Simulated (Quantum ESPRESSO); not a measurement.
# N K ELNES/XANES of Li2HN (Imm2) from DFT, part 2 of 4

Aim: the near-edge shape at the N K edge of Li2HN (Imm2), and what the core hole does to it.

Quantum ESPRESSO 7.5; X-ray absorption near-edge structure, plane-wave PAW PBEsol, one-electron final states by a Lanczos continued fraction.

So far. Step 2 (Ground state of the crystal): The mesh shows a gap of 2.72 eV, so the hole is first treated in a charged cell, without the excited electron. Step 3 (Spectrum without a core hole, N atom 1): Main maxima below 24 eV (height): 2.3 eV (1.11), 6.8 eV (2.13), 14.9 eV (1.02), 17.3 eV (1.46) and 23.2 eV (0.84). A K edge sees empty p states on the absorber.

**6. The atom with a core hole**

Level of this step: all-electron atom with a core hole and its PAW potential, PBEsol, scalar-relativistic (Quantum ESPRESSO).

The final state has one core electron fewer, so a PAW data set is made for an atom with that hole.

The input, N.pbesol-n-kjpaw-1sch.ld1.in:

```
&input
   title='N', zed=7., rel=1, iswitch=3, dft='PBESOL',
   config='1s1 2s2 2p4'
/
&inputp
   file_pseudopw='N.pbesol-n-kjpaw-1sch.UPF', author='',
   lpaw=.true.,
   pseudotype=3,
   lloc=-1,
   rcloc=1.2,
   which_augfun='PSQ',
   rmatch_augfun_nc=.true.,
   nlcc=.true.,
   new_core_ps=.true.,
   rcore=0.7,
   tm=.true.,
   zval=6,
   lgipaw_reconstruction=.true., use_paw_as_gipaw=.true.
/
4
2S  1  0  2.00  0.00  1.00  1.30  0.0
2S  1  0  0.00  2.00  1.00  1.30  0.0
2P  2  1  4.00  0.00  0.90  1.35  0.0
2P  2  1  0.00  0.05  0.90  1.35  0.0
```

The run is started by

```bash
> ld1.x < N.pbesol-n-kjpaw-1sch.ld1.in > N.pbesol-n-kjpaw-1sch.ld1.out
```

Output:

```text
     [... banner and references ...]
PAW data will be used for GIPAW calculation
     --------------------------- All-electron run ----------------------------

     N
     scalar relativistic calculation

     atomic number is  7.00
     dft =PBESOL   lsd =0 sic =0 latt =0  beta=0.20 tr2=1.0E-14
     Exchange-correlation= PBESOL
                           (   1   4  10   8   0   0   0)
     mesh =1085 r(mesh) =  99.89202 a.u. xmin = -7.00 dx = 0.01250
     1 Ry =  13.60569312 eV, c = 137.03599908

     n l     nl                  e(Ry)          e(Ha)          e(eV)
     1 0     1S 1( 1.00)       -32.0297       -16.0148      -435.7861
     2 0     2S 1( 2.00)        -1.5392        -0.7696       -20.9421
     2 1     2P 1( 4.00)        -0.6977        -0.3489        -9.4928

     final scf error:  2.6E-15 reached in  33 iterations

     Etot =     -78.971841 Ry,     -39.485920 Ha,   -1074.466628 eV

     Ekin =      78.641740 Ry,      39.320870 Ha,    1069.975378 eV
     Encl =    -191.623676 Ry,     -95.811838 Ha,   -2607.172935 eV
     Eh   =      44.072179 Ry,      22.036089 Ha,     599.632538 eV
     Exc  =     -10.062083 Ry,      -5.031041 Ha,    -136.901609 eV

     normalization and overlap integrals

     s(1S/1S) =  1.000000  <r> =   0.2207  <r2> =    0.0655  r(max) =   0.1447
     s(1S/2S) = -0.000185
     s(2S/2S) =  1.000000  <r> =   1.2197  <r2> =    1.8101  r(max) =   0.9315
     s(2P/2P) =  1.000000  <r> =   1.2536  <r2> =    2.0792  r(max) =   0.8221

     ------------------------ End of All-electron run ------------------------

     --------------------- Generating PAW atomic setup --------------------

      Generating local potential from pseudized AE potential:
      Matching radius rcloc =   1.2000

[...]
(   1   4  10   8   0   0   0)
     mesh =1085 r(mesh) =  99.89202 a.u. xmin = -7.00 dx = 0.01250
     1 Ry =  13.60569312 eV, c = 137.03599908

     n l     nl                  e(Ry)          e(Ha)          e(eV)
[...]
final scf error:  2.6E-15 reached in  33 iterations

     Etot =     -78.971841 Ry,     -39.485920 Ha,   -1074.466628 eV

     Ekin =      78.641740 Ry,      39.320870 Ha,    1069.975378 eV
     Encl =    -191.623676 Ry,     -95.811838 Ha,   -2607.172935 eV
     Eh   =      44.072179 Ry,      22.036089 Ha,     599.632538 eV
     Exc  =     -10.062083 Ry,      -5.031041 Ha,    -136.901609 eV

     normalization and overlap integrals

     s(1S/1S) =  1.000000  <r> =   0.2207  <r2> =    0.0655  r(max) =   0.1447
     s(1S/2S) = -0.000185
     s(2S/2S) =  1.000000  <r> =   1.2197  <r2> =    1.8101  r(max) =   0.9315
     s(2P/2P) =  1.000000  <r> =   1.2536  <r2> =    2.0792  r(max) =   0.8221

     ------------------------ End of All-electron run ------------------------

     ---------------------- Testing the pseudopotential ----------------------

     N
     scalar relativistic calculation

     atomic number is  7.00   valence charge is  6.00
     dft = SLA  PW   PSX  PSC   lsd =0 sic =0 latt =0  beta=0.20 tr2=1.0E-14
     mesh =1085 r(mesh) =  99.89202 xmin = -7.00 dx = 0.01250

     n l     nl             e AE (Ry)        e PS (Ry)    De AE-PS (Ry)
     1 0     2S   1( 2.00)       -1.53922       -1.53922        0.00001
     2 1     2P   1( 4.00)       -0.69771       -0.69771        0.00001

     eps = 6.9E-15  iter =  4

     Etot =     -78.971841 Ry,     -39.485920 Ha,   -1074.466628 eV
     Etotps =   -34.237160 Ry,     -17.118580 Ha,    -465.820289 eV

     Ekin =      31.556630 Ry,      15.778315 Ha,     429.349817 eV
     Encl =     -82.564610 Ry,     -41.282305 Ha,   -1123.348749 eV
     Ehrt =      26.832899 Ry,      13.416450 Ha,     365.080195 eV
     Ecxc =     -10.062078 Ry,      -5.031039 Ha,    -136.901552 eV
     (Ecc =      -0.154364 Ry,      -0.077182 Ha,      -2.100230 eV)

     ---------------------- End of pseudopotential test ----------------------
```

Run time: 0.77 s. Hardware: 1 MPI rank of Intel Xeon 6975P-C (Granite Rapids), shared host; peak memory 0.12 GiB.

Removing the core electron and adding it to the valence shell costs the free atom 401.5 eV.

**7. Supercell with FCH, N atom 1**

The holes are 5.0 Å apart. The excited electron is left out and a uniform background balances the charge.

The input, scf.in:

```
&control
   calculation='scf', prefix='x', pseudo_dir='../pp', outdir='tmp', tprnfor=.true.
/
&system
   ibrav=0, nat=16, ntyp=4, nbnd=28
   ecutwfc=50, ecutrho=410
   occupations='fixed'
   tot_charge=1
/
&electrons
   conv_thr=1.6e-07, electron_maxstep=120
   mixing_beta=0.5
/
ATOMIC_SPECIES
N0 1.0 N.pbesol-n-kjpaw-1sch.UPF
N 1.0 N.pbesol-n-kjpaw.UPF
Li 1.0 Li.pbesol-sl-kjpaw.UPF
H 1.0 H.pbesol-n-kjpaw.UPF
CELL_PARAMETERS angstrom
  -3.54639000 0.00000000 3.45514200
  -3.54639000 0.00000000 -3.45514200
  0.00000000 -5.41475000 3.45514200
ATOMIC_POSITIONS crystal
N0   0.46921750 0.53078250 0.00000000
N    0.71921750 0.78078250 0.50000000
N    0.96921750 0.03078250 0.00000000
N    0.21921750 0.28078250 0.50000000
Li   0.86908150 0.63091850 0.78387500
Li   0.11908150 0.88091850 0.28387500
Li   0.36908150 0.13091850 0.78387500
Li   0.61908150 0.38091850 0.28387500
Li   0.40295650 0.59704350 0.71612500
Li   0.65295650 0.84704350 0.21612500
Li   0.90295650 0.09704350 0.71612500
Li   0.15295650 0.34704350 0.21612500
H    0.11874450 0.88125550 0.00000000
H    0.36874450 0.13125550 0.50000000
H    0.61874450 0.38125550 0.00000000
H    0.86874450 0.63125550 0.50000000
K_POINTS automatic
4 4 4 0 0 0
```

The run is started by

```bash
> OMP_NUM_THREADS=1 mpirun --oversubscribe --bind-to none -np 4 pw.x -nk 4 -in scf.in > scf.out
```

Output:

```text
     [... banner and references ...]
[banner, memory and clock lines left out]
using ibrav=0 with symmetry is DISCOURAGED, use correct ibrav instead

     G-vector sticks info

     bravais-lattice index     =            0
     lattice parameter (alat)  =       9.3565  a.u.
     unit-cell volume          =     895.4831 (a.u.)^3
     number of atoms/cell      =           16
     number of atomic types    =            4
     number of electrons       =        48.00
     number of Kohn-Sham states=           28
     kinetic-energy cutoff     =      50.0000  Ry
     charge density cutoff     =     410.0000  Ry
     scf convergence threshold =      1.6E-07
     mixing beta               =       0.5000
     number of iterations used =            8  plain     mixing
     Exchange-correlation= SLA  PW   PSX  PSC
                           (   1   4  10   8   0   0   0)

     celldm(1)=   9.356509  celldm(2)=   0.000000  celldm(3)=   0.000000
     celldm(4)=   0.000000  celldm(5)=   0.000000  celldm(6)=   0.000000

     crystal axes: (cart. coord. in units of alat)
               a(1) = (  -0.716261   0.000000   0.697832 )
               a(2) = (  -0.716261   0.000000  -0.697832 )
               a(3) = (   0.000000  -1.093612   0.697832 )

     reciprocal axes: (cart. coord. in units 2 pi/alat)
               b(1) = ( -0.698069  0.457200  0.716505 )
               b(2) = ( -0.698069 -0.457200 -0.716505 )
               b(3) = ( -0.000000 -0.914401  0.000000 )

     ../pp/N.pbesol-n-kjpaw-1sch.UPF
     Pseudo is Projector augmented-wave + core cor, Zval =  6.0
     Shape of augmentation charge: PSQ
     Using radial grid of 1085 points,  4 beta functions with:
                l(1) =   0
[...]
ethr =  2.65E-08,  avg # of iterations =  5.4

[...]
total energy              =    -243.05311475 Ry
     estimated scf accuracy    <       0.00000245 Ry

     iteration # 11     ecut=    50.00 Ry     beta= 0.50
     Davidson diagonalization with overlap
     ethr =  5.10E-09,  avg # of iterations =  5.2

     negative rho (up, down):  1.914E-02 0.000E+00

     End of self-consistent calculation

          k =-0.0000 0.0000 0.0000 (  5355 PWs)   bands (ev):

   -41.1594 -41.1359 -41.1048 -41.0914 -40.9885 -40.9854 -40.7785 -40.7725
   -14.9086 -10.8999 -10.7069 -10.3808  -4.8405  -1.9286  -1.9187  -1.8141
    -1.3121  -0.1101   1.0961   1.2160   1.6580   1.7345   2.5513   2.7158
     4.7013   5.8688   7.2838   7.5345

     [... bands of 17 further k-points ...]

     highest occupied, lowest unoccupied level (ev):     2.8049    4.7013

!    total energy              =    -243.05311559 Ry
     total all-electron energy =      -531.730422 Ry
     estimated scf accuracy    <       0.00000015 Ry

     The total energy is the sum of the following terms:
     one-electron contribution =    -101.53510013 Ry
     hartree contribution      =      56.82764129 Ry
     xc contribution           =     -54.92931237 Ry
     ewald contribution        =    -117.93423355 Ry
     one-center paw contrib.   =     -25.48211083 Ry

     convergence has been achieved in  11 iterations

     negative rho (up, down):  1.914E-02 0.000E+00

     Forces acting on atoms (cartesian axes, Ry/au):

     atom    1 type  1   force =    -0.00000000    0.00000000    0.09629484
     atom    2 type  2   force =    -0.00000000   -0.00000000   -0.01701362
     atom    3 type  2   force =    -0.00000000   -0.00000000   -0.02752601
[...]
atom   15 type  4   force =     0.00000000    0.00000000   -0.08345327
     atom   16 type  4   force =     0.00000000    0.00000000    0.01730851

     Total force =     0.152425     Total SCF correction =     0.000274

     XML data file, charge density, pseudopotentials, collected wavefunctions
```

Elapsed: 15 s, on 4 MPI ranks; peak memory 0.17 GiB.

Energy with the hole: -7234.561 eV, cores included.

(Continued in part 3 of 4.)

[Banner, clock and machine lines of the logs are left out without a mark of their own.]

[Logs are printed without paths, hosts, clocks, repeated set-up lines and the standing remarks that a program may print on its own settings, such as how far it seeks lower states.]

[Hosts, paths, dates, database ids (printed as entryN), source tags and the programs' standing remarks are cut or masked in the printed files.]

[Lists of maxima count a maximum above −3 eV only where it reaches 4 % of the highest in the window and stands out from its surroundings by 2 % of it (1.5 % where it reaches 55 %); shoulders and weaker maxima are passed over, and of the rest the first, up to two pre-edge ones and the few strongest are named.]
